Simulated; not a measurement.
## Bands, cutoff and cost in G0W0 for ZnSiAs2 (I-42d)

Aim: see how the G0W0 gap of ZnSiAs2 (I-42d) on LDA moves with empty bands and screening cutoff, and what each rung costs.

Calculated with an electronic-structure code; G0W0 on LDA, plane waves, PAW; PAW set soft_1.

### Step 1. The starting structure

Symmetry: I-42d, No. 122, tetragonal system. The conventional cell has a = 5.607 Å, b = 5.607 Å, c = 10.939 Å, α = 90.00°, β = 90.00°, γ = 90.00°. Zn has 4 As at 2.45 Å nearest. Nearest to Si lie 4 As at 2.37 Å. Nearest to As lie 2 Si at 2.37 Å and 2 Zn at 2.45 Å. Farther neighbours are not listed.

The cell and positions are those that the Materials Project relaxed with its own functionals (PBE, PBE+U or r2SCAN), kept fixed.

### Step 2. 154 empty bands, screening to 54 eV

G0W0 replaces the xc potential by the self-energy, built once from these orbitals. Only a window of levels is corrected, while the sums run over the empty bands that the input names. This step takes PAW set soft_1 files.

File input.yaml:

```yaml
crystal:
  lattice:
    - [-2.8034814401, 2.8034814401, 5.4693400406]
    - [2.8034814401, -2.8034814401, 5.4693400406]
    - [2.8034814401, 2.8034814401, -5.4693400406]
  atoms:
    - { symbol: Zn, position: [0.0, 0.0, 0.0] }
    - { symbol: Zn, position: [0.75, 0.25, 0.5] }
    - { symbol: Si, position: [0.5, 0.5, 0.0] }
    - { symbol: Si, position: [0.25, 0.75, 0.5] }
    - { symbol: As, position: [0.875, 0.86220828, 0.48720828] }
    - { symbol: As, position: [0.13779172, 0.625, 0.01279172] }
    - { symbol: As, position: [0.61220828, 0.125, 0.98720828] }
    - { symbol: As, position: [0.375, 0.38779172, 0.51279172] }
kpoints:
  mp_grid: { grid: [4, 4, 4] }
hamiltonian:
  xc: lda
  pseudopotentials: { kind: paw, paw: { folder: soft_1 }, xc_functional: pbe }
scf:
  occupations: { method: fixed }
gw:
  n_empty_bands: 154
  ecut_chi: 54
  qp_bands: [v2, c2]
  qp_kpoints: band_edges
  screening: { model: contour_deformation }
```

Started as:

```
> dft run input.yaml --threads 24 --pin off --max-ram 82944MiB --backend cuda --events-out ev --progress --plain --runs-dir out --devices 1 --max-vram 78GiB
```

Numbers of over 12 decimals in the logs are rounded to 6 here.

Output:

```text
GPUs: using 1 of 1 available (devices: 1).
Engine: dft, aarch64-unknown-linux-gnu
Pseudopotentials: kind: paw
Pseudopotential: Zn, paw, valence charge 12, recommended cutoff 420 eV (normal), soft_1/Zn.paw
Pseudopotential: Si, paw, valence charge 4, recommended cutoff 420 eV (normal), soft_1/Si.paw
Pseudopotential: As, paw, valence charge 15, recommended cutoff 420 eV (normal), soft_1/As.paw
Functional definition: SPW92
  exchange = slater_x
  correlation = pw_c
[...]
Crystal: 8 atoms, lattice volume = 171.945 Å³
Basis set: ecut = 420 eV, 3387 PW (Γ)
Bands: 56, of which v1, the nominal top of the filled ones, is band 46 counted from 1 (45 counted from 0)
Symmetry: 8 space group operations
Space group: I-42d (ITA 122), of the structure as read, at distance tolerance 5.6e-5 Å
k-points: 13 of 64 (time reversal used)
Non-local potential: Zn, projectors of the file, l = 0: 2, l = 1: 2, l = 2: 3, l = 3: 1
Non-local potential: Si, projectors of the file, l = 0: 2, l = 1: 2, l = 2: 1
Non-local potential: As, projectors of the file, l = 0: 2, l = 1: 2, l = 2: 3, l = 3: 1
PAW form: soft (Blöchl's): semilocal exchange-correlation on the pseudo side does not see the compensation charge
PAW frozen core: Zn, regenerated for the run's functional, and the local potential with it (the file was generated under x = pbe(κ = 0.804, μ = 0.219515), c = pbe(β = 0.066725))
PAW frozen core: Si, regenerated for the run's functional, and the local potential with it (the file was generated under x = pbe(κ = 0.804, μ = 0.219515), c = pbe(β = 0.066725))
PAW frozen core: As, regenerated for the run's functional, and the local potential with it (the file was generated under x = pbe(κ = 0.804, μ = 0.219515), c = pbe(β = 0.066725))
PAW one-centre angular grid: Zn, 590 points (default); XC on 64 Gauss nodes
PAW one-centre angular grid: Si, 110 points (default); XC on 64 Gauss nodes
PAW one-centre angular grid: As, 590 points (default); XC on 64 Gauss nodes
Initial density: superposition of atomic densities (chi_scale 0.1, normalization cell, long waves kept (reshape's long-wave potential 0.02 eV rms))
Initial wavefunctions: pseudopotential atomic-orbital guess
[...]
Functional: x = slater, c = lda
SCF iter   1: F=—  HF=-26806.511109 eV  |F-HF|=—  |Δ(HF+E_count)|=         —  Δρ=3.88e-2  dr2=2.10e0  ethr=3.10e-3  ⟨swp⟩=5.0  Hψ=2572  notcnv=0  defer=95
preconditioner: auto → Resta (q_TF=auto, 2.458 Å⁻¹)  ε∞=5.2  [insulator: Δε(μ)=1.034 eV  Ē_g=10.023 eV  n_scr=36 (ndim 8)  ℏωp=20.4 eV  f_vac=0.000  ε∞_Penn≈5.2]
SCF iter   2: F=—  HF=-26806.094840 eV  |F-HF|=—  |Δ(HF+E_count)|=   4.16e-1  Δρ=2.01e-2  dr2=6.15e-1  ethr=2.28e-3  ⟨swp⟩=2.0  Hψ=1090  notcnv=0  defer=93
SCF iter   3: F=—  HF=-26806.011010 eV  |F-HF|=—  |Δ(HF+E_count)|=   8.38e-2  Δρ=1.38e-2  dr2=1.98e-1  ethr=6.68e-4  ⟨swp⟩=2.0  Hψ=1008  notcnv=0  defer=90
SCF iter   4: F=—  HF=-26805.912650 eV  |F-HF|=—  |Δ(HF+E_count)|=   9.84e-2  Δρ=3.16e-3  dr2=1.24e-2  ethr=2.15e-4  ⟨swp⟩=2.2  Hψ=1162  notcnv=0  defer=99
SCF iter   5: F=—  HF=-26805.912063 eV  |F-HF|=—  |Δ(HF+E_count)|=   5.87e-4  Δρ=4.04e-4  dr2=3.77e-4  ethr=1.35e-5  ⟨swp⟩=2.5  Hψ=987  notcnv=0  defer=104
SCF iter   6: F=—  HF=-26805.912210 eV  |F-HF|=—  |Δ(HF+E_count)|=   1.47e-4  Δρ=2.31e-4  dr2=8.29e-5  ethr=4.10e-7  ⟨swp⟩=2.0  Hψ=1273  notcnv=0  defer=104
SCF iter   7: F=—  HF=-26805.912194 eV  |F-HF|=—  |Δ(HF+E_count)|=   1.62e-5  Δρ=6.95e-5  dr2=8.90e-6  ethr=9.02e-8  ⟨swp⟩=2.0  Hψ=1280  notcnv=0  defer=71
SCF iter   8: F=—  HF=-26805.912184 eV  |F-HF|=—  |Δ(HF+E_count)|=   9.61e-6  Δρ=2.69e-5  dr2=5.40e-7  ethr=9.68e-9  ⟨swp⟩=2.0  Hψ=1280  notcnv=0  defer=69
SCF iter   9: F=-26805.912185 eV  HF=-26805.912185 eV  |F-HF|=7.62e-9  |Δ(HF+E_count)|=   6.09e-7  Δρ=4.23e-6  dr2=2.26e-8  ethr=1.09e-10  ⟨swp⟩=12.0  Hψ=3451  notcnv=0
SCF 1 converged in 9 iterations: F = -26805.912185 eV  dr2 = 2.26e-8
  greatest PAW one-centre occupation: 0.999 electrons in one spin orbital (limit 2), on the As atom at site 6 (counted from 0), in its partial waves of l = 2
[...]
NSCF: frozen V_eff on 13 k-points
[...]
SCF converged after 9 iterations
[...]
k-point 12: bands = [... 42 lower, 5.4370, 5.4370, 6.1688, 6.1688, 8.6110, 8.6110, 8.7941, 8.7941, ... 6 higher]
--- G₀W₀: contour deformation, 7 samples at zero and on the imaginary axis and 1 off it, 64 q-points, 154 empty bands' worth ---
  eigenvalues of the whole cell's RPA ε∞ on this k-mesh (on a slab, of 1 + 4πα/V) = 16.1243, 16.1243, 18.0805; static W/v taken at q = 0 is 0.059847
  bands read: the sum over 200 bands ends inside a degenerate multiplet in 1 slot, whose members it reads at an even weight; the widest, k=0: bands 200 to 201 (counted from 1) at 1/2 each
  gw.qp_kpoints: band_edges: 9 of 13 stored k-points solved, in 2 passes; an edge of the gap read off the rows below is read off those points alone
    valence top: of the k-points left out ik 4 came nearest to being solved in a further pass, in band 46 (counted from 1, as in the quasiparticle table): it holds the edge there only if its correction is more favourable than any solved in that band by at least 0.826 eV; those differ by 0.114 eV
    conduction bottom: of the k-points left out ik 4 came nearest to being solved in a further pass, in band 47 (counted from 1, as in the quasiparticle table): it holds the edge there only if its correction is more favourable than any solved in that band by at least 0.890 eV; those differ by 0.688 eV
    ik  band        ε_KS         Σx   Σc(E_QP)       V_xc       Z   E_QP_lin       E_QP  E_QP is
     0    45      7.2395   -17.2277     1.4527   -15.8795  0.7660     7.3439     7.3441  root
     0    46      7.3720   -17.2848     1.4486   -15.9250  0.7658     7.4608     7.4610  root
     0    47      8.3123   -11.4139    -3.4183   -15.9383  0.7726     9.4220     9.4184  root
     0    48      8.4416    -7.2454    -3.5235   -11.1577  0.7778     8.8338     8.8304  root
     1    45      6.1358   -16.2909     1.7661   -14.4884  0.7503     6.0995     6.0995  root
     1    46      7.0379   -17.0527     1.5431   -15.5890  0.7632     7.1172     7.1174  root
     1    47      9.0850    -7.8177    -3.6563   -11.9614  0.7732     9.5787     9.5724  root
     1    48      9.5227   -10.0949    -3.7047   -14.5876  0.7599    10.3374    10.3106  root
     2    45      6.7274   -17.0272     1.7425   -15.3086  0.7586     6.7513     6.7513  root
     2    46      6.7274   -17.0272     1.7425   -15.3086  0.7586     6.7513     6.7513  root
     2    47      8.4876    -9.8309    -3.4351   -14.0148  0.7722     9.2563     9.2364  root
     2    48      8.4876    -9.8309    -3.4351   -14.0148  0.7722     9.2563     9.2364  root
     3    45      6.5106   -16.3222     1.5674   -14.8120  0.7590     6.5677     6.5678  root
     3    46      6.9930   -16.8326     1.4916   -15.4076  0.7623     7.0594     7.0595  root
     3    47      9.4464    -8.0570    -3.7606   -12.3263  0.7667     9.9624     9.9550  root
     3    48      9.5846   -10.2678    -3.6973   -14.7973  0.7605    10.4509    10.4167  root
     6    45      6.7338   -16.9657     1.6609   -15.3480  0.7599     6.7768     6.7769  root
     6    46      6.7988   -16.8678     1.6124   -15.3048  0.7601     6.8482     6.8483  root
     6    47      8.8711    -9.6710    -3.5250   -13.9488  0.7697     9.6448     9.6240  root
     6    48      9.1764    -8.4586    -3.6243   -12.6055  0.7694     9.7066     9.6990  root
     8    45      6.5878   -16.2879     1.5215   -14.8193  0.7599     6.6406     6.6407  root
     8    46      6.5878   -16.2879     1.5215   -14.8193  0.7599     6.6406     6.6407  root
     8    47      8.6676    -7.4628    -3.5351   -11.4586  0.7767     9.1334     9.1282  root
     8    48      9.4607    -9.1159    -3.6624   -13.3650  0.7629    10.0580    10.0475  root
[...]
10    45      6.2215   -16.8316     1.8134   -15.0327  0.7542     6.2360     6.2360  root
    10    46      6.6832   -16.6978     1.7316   -14.9738  0.7575     6.6908     6.6908  root
    10    47      9.0085    -8.2288    -3.5947   -12.3645  0.7689     9.5575     9.5494  root
    10    48      9.8547    -8.3512    -3.9408   -12.9387  0.7603    10.5161    10.5014  root
    12    45      6.1688   -16.4531     1.9264   -14.5021  0.7520     6.1441     6.1441  root
    12    46      6.1688   -16.4531     1.9264   -14.5021  0.7520     6.1441     6.1441  root
    12    47      8.6110    -7.6502    -3.4873   -11.5557  0.7766     9.0333     9.0291  root
    12    48      8.6110    -7.6502    -3.4873   -11.5557  0.7766     9.0333     9.0291  root
```

It took 5.2 s on 1 × NVIDIA GB200 (shared by 2 runs) with 24 threads of Arm Neoverse V2, shared host; peak memory 1.4 GiB; 18 s of CPU time.

Numbers from this step:

```yaml
bands_summed: 200
rpa_eps_infinity_on_this_mesh_eigenvalues: 16.12, 16.12, 18.08
plane_waves_in_the_screening_matrix: 147
q_points_in_the_mesh: 64
g0w0_gap_on_the_mesh: 1.369 eV
k_of_the_valence_top: 0, 0, 0
k_of_the_conduction_bottom: 0, 0, 0
starting_gap_on_the_mesh: 0.9403 eV
z_at_the_valence_top: 0.7658
z_at_the_conduction_bottom: 0.7778
least_direct_g0w0_gap_on_the_computed_points: 1.369 eV
```

The gap on the mesh goes from 0.94 eV to 1.37 eV, a correction of +0.43 eV, though a band edge has moved to another state.

### Step 3. 438 empty bands, screening to 108 eV

Another rung: the empty bands reach about as high as the screening cutoff, so the two stay in balance.

input.yaml: that of step 2 with these lines changed.

```diff
@@ -22,4 +22,4 @@
 gw:
-  n_empty_bands: 154
-  ecut_chi: 54
+  n_empty_bands: 438
+  ecut_chi: 108
   qp_bands: [v2, c2]
```

Output:

```text
GPUs: using 1 of 1 available (devices: 1).
[...]
Crystal: 8 atoms, lattice volume = 171.945 Å³
Basis set: ecut = 420 eV, 3387 PW (Γ)
Bands: 56, of which v1, the nominal top of the filled ones, is band 46 counted from 1 (45 counted from 0)
Symmetry: 8 space group operations
[...]
k-points: 13 of 64 (time reversal used)
[...]
SCF iter   1: F=—  HF=-26806.511109 eV  |F-HF|=—  |Δ(HF+E_count)|=         —  Δρ=3.88e-2  dr2=2.10e0  ethr=3.10e-3  ⟨swp⟩=5.0  Hψ=2572  notcnv=0  defer=95
[...]
SCF iter   9: F=-26805.912185 eV  HF=-26805.912185 eV  |F-HF|=7.62e-9  |Δ(HF+E_count)|=   6.09e-7  Δρ=4.23e-6  dr2=2.26e-8  ethr=1.09e-10  ⟨swp⟩=12.0  Hψ=3451  notcnv=0
SCF 1 converged in 9 iterations: F = -26805.912185 eV  dr2 = 2.26e-8
[...]
NSCF: frozen V_eff on 13 k-points
[...]
SCF converged after 9 iterations
[...]
k-point 12: bands = [... 42 lower, 5.4370, 5.4370, 6.1688, 6.1688, 8.6110, 8.6110, 8.7941, 8.7941, ... 6 higher]
[...]
0    45      7.2395   -17.2277     1.0996   -15.8795  0.7621     6.9897     6.9909  root
     0    46      7.3720   -17.2848     1.1057   -15.9250  0.7618     7.1167     7.1180  root
     0    47      8.3123   -11.4139    -3.8294   -15.9383  0.7702     9.0219     9.0072  root
     0    48      8.4416    -7.2454    -3.6951   -11.1577  0.7768     8.6597     8.6588  root
     1    45      6.1358   -16.2909     1.5058   -14.4884  0.7478     5.8369     5.8392  root
     1    46      7.0379   -17.0527     1.2006   -15.5890  0.7597     6.7734     6.7749  root
     1    47      9.0850    -7.8177    -3.8600   -11.9614  0.7718     9.3706     9.3688  root
     1    48      9.5227   -10.0949    -4.0213   -14.5876  0.7569    10.0002     9.9941  root
[...]
12    45      6.1688   -16.4531     1.6299   -14.5021  0.7495     5.8449     5.8476  root
    12    46      6.1688   -16.4531     1.6299   -14.5021  0.7495     5.8449     5.8476  root
    12    47      8.6110    -7.6502    -3.6764   -11.5557  0.7753     8.8411     8.8400  root
    12    48      8.6110    -7.6502    -3.6764   -11.5557  0.7753     8.8411     8.8400  root
```

The job ended after 11 s (1 × NVIDIA GB200 (shared by 2 runs) with 24 threads; peak memory 2.2 GiB).

Numbers from this step:

```yaml
bands_summed: 484
rpa_eps_infinity_on_this_mesh_eigenvalues: 15.96, 15.96, 17.77
plane_waves_in_the_screening_matrix: 445
q_points_in_the_mesh: 64
g0w0_gap_on_the_mesh: 1.541 eV
k_of_the_valence_top: 0, 0, 0
k_of_the_conduction_bottom: 0, 0, 0
starting_gap_on_the_mesh: 0.9403 eV
z_at_the_valence_top: 0.7618
z_at_the_conduction_bottom: 0.7768
least_direct_g0w0_gap_on_the_computed_points: 1.541 eV
```

Against the run with 4×4×4 mesh, 154 empty bands, screening to 54 eV, PAW set soft_1 files, the gap moves by +0.17 eV.

### Step 4. 942 empty bands, screening to 180 eV

input.yaml: that of step 3 with these lines changed.

```diff
@@ -22,4 +22,4 @@
 gw:
-  n_empty_bands: 438
-  ecut_chi: 108
+  n_empty_bands: 942
+  ecut_chi: 180.0
   qp_bands: [v2, c2]
```

Output:

```text
GPUs: using 1 of 1 available (devices: 1).
[...]
Crystal: 8 atoms, lattice volume = 171.945 Å³
Basis set: ecut = 420 eV, 3387 PW (Γ)
Bands: 56, of which v1, the nominal top of the filled ones, is band 46 counted from 1 (45 counted from 0)
Symmetry: 8 space group operations
[...]
k-points: 13 of 64 (time reversal used)
[...]
1    47      9.0850    -7.8177    -3.9407   -11.9614  0.7716     9.2890     9.2881  root
     1    48      9.5227   -10.0949    -4.1611   -14.5876  0.7567     9.8571     9.8544  root
[...]
12    45      6.1688   -16.4531     1.5097   -14.5021  0.7492     5.7220     5.7275  root
    12    46      6.1688   -16.4531     1.5097   -14.5021  0.7492     5.7220     5.7275  root
    12    47      8.6110    -7.6502    -3.7540   -11.5557  0.7752     8.7628     8.7624  root
    12    48      8.6110    -7.6502    -3.7540   -11.5557  0.7752     8.7628     8.7624  root
[key lines of the parts left out:]
SCF converged after 9 iterations
```

Wall time 39 s (1 × NVIDIA GB200 (shared by 2 runs) with 24 threads); peak memory 3.9 GiB.

Numbers from this step:

```yaml
bands_summed: 988
rpa_eps_infinity_on_this_mesh_eigenvalues: 15.97, 15.97, 17.78
plane_waves_in_the_screening_matrix: 951
g0w0_gap_on_the_mesh: 1.612 eV
k_of_the_valence_top: 0, 0, 0
k_of_the_conduction_bottom: 0, 0, 0
starting_gap_on_the_mesh: 0.9403 eV
least_direct_g0w0_gap_on_the_computed_points: 1.612 eV
```

Against the run with 4×4×4 mesh, 438 empty bands, screening to 108 eV, PAW set soft_1 files, the gap moves by +0.07 eV.

(Continued in part 2 of 2.)

[Paths, hosts, dates, memory and timing lines, banners, echoed tables and standing remarks are left out of the program output.]

[Logs are printed without paths, hosts, clocks, repeated set-up lines and the standing remarks that a program may print on its own settings, such as how far it seeks lower states.]

[Runs of the session that timed out or met a known fault of the program may be left out.]

[Cells called generated may have been cut or substituted from an entry of the Crystallography Open Database or the Materials Project.]

[Hosts, paths, dates, database ids (printed as entryN), source tags and the programs' standing remarks are cut or masked in the printed files.]
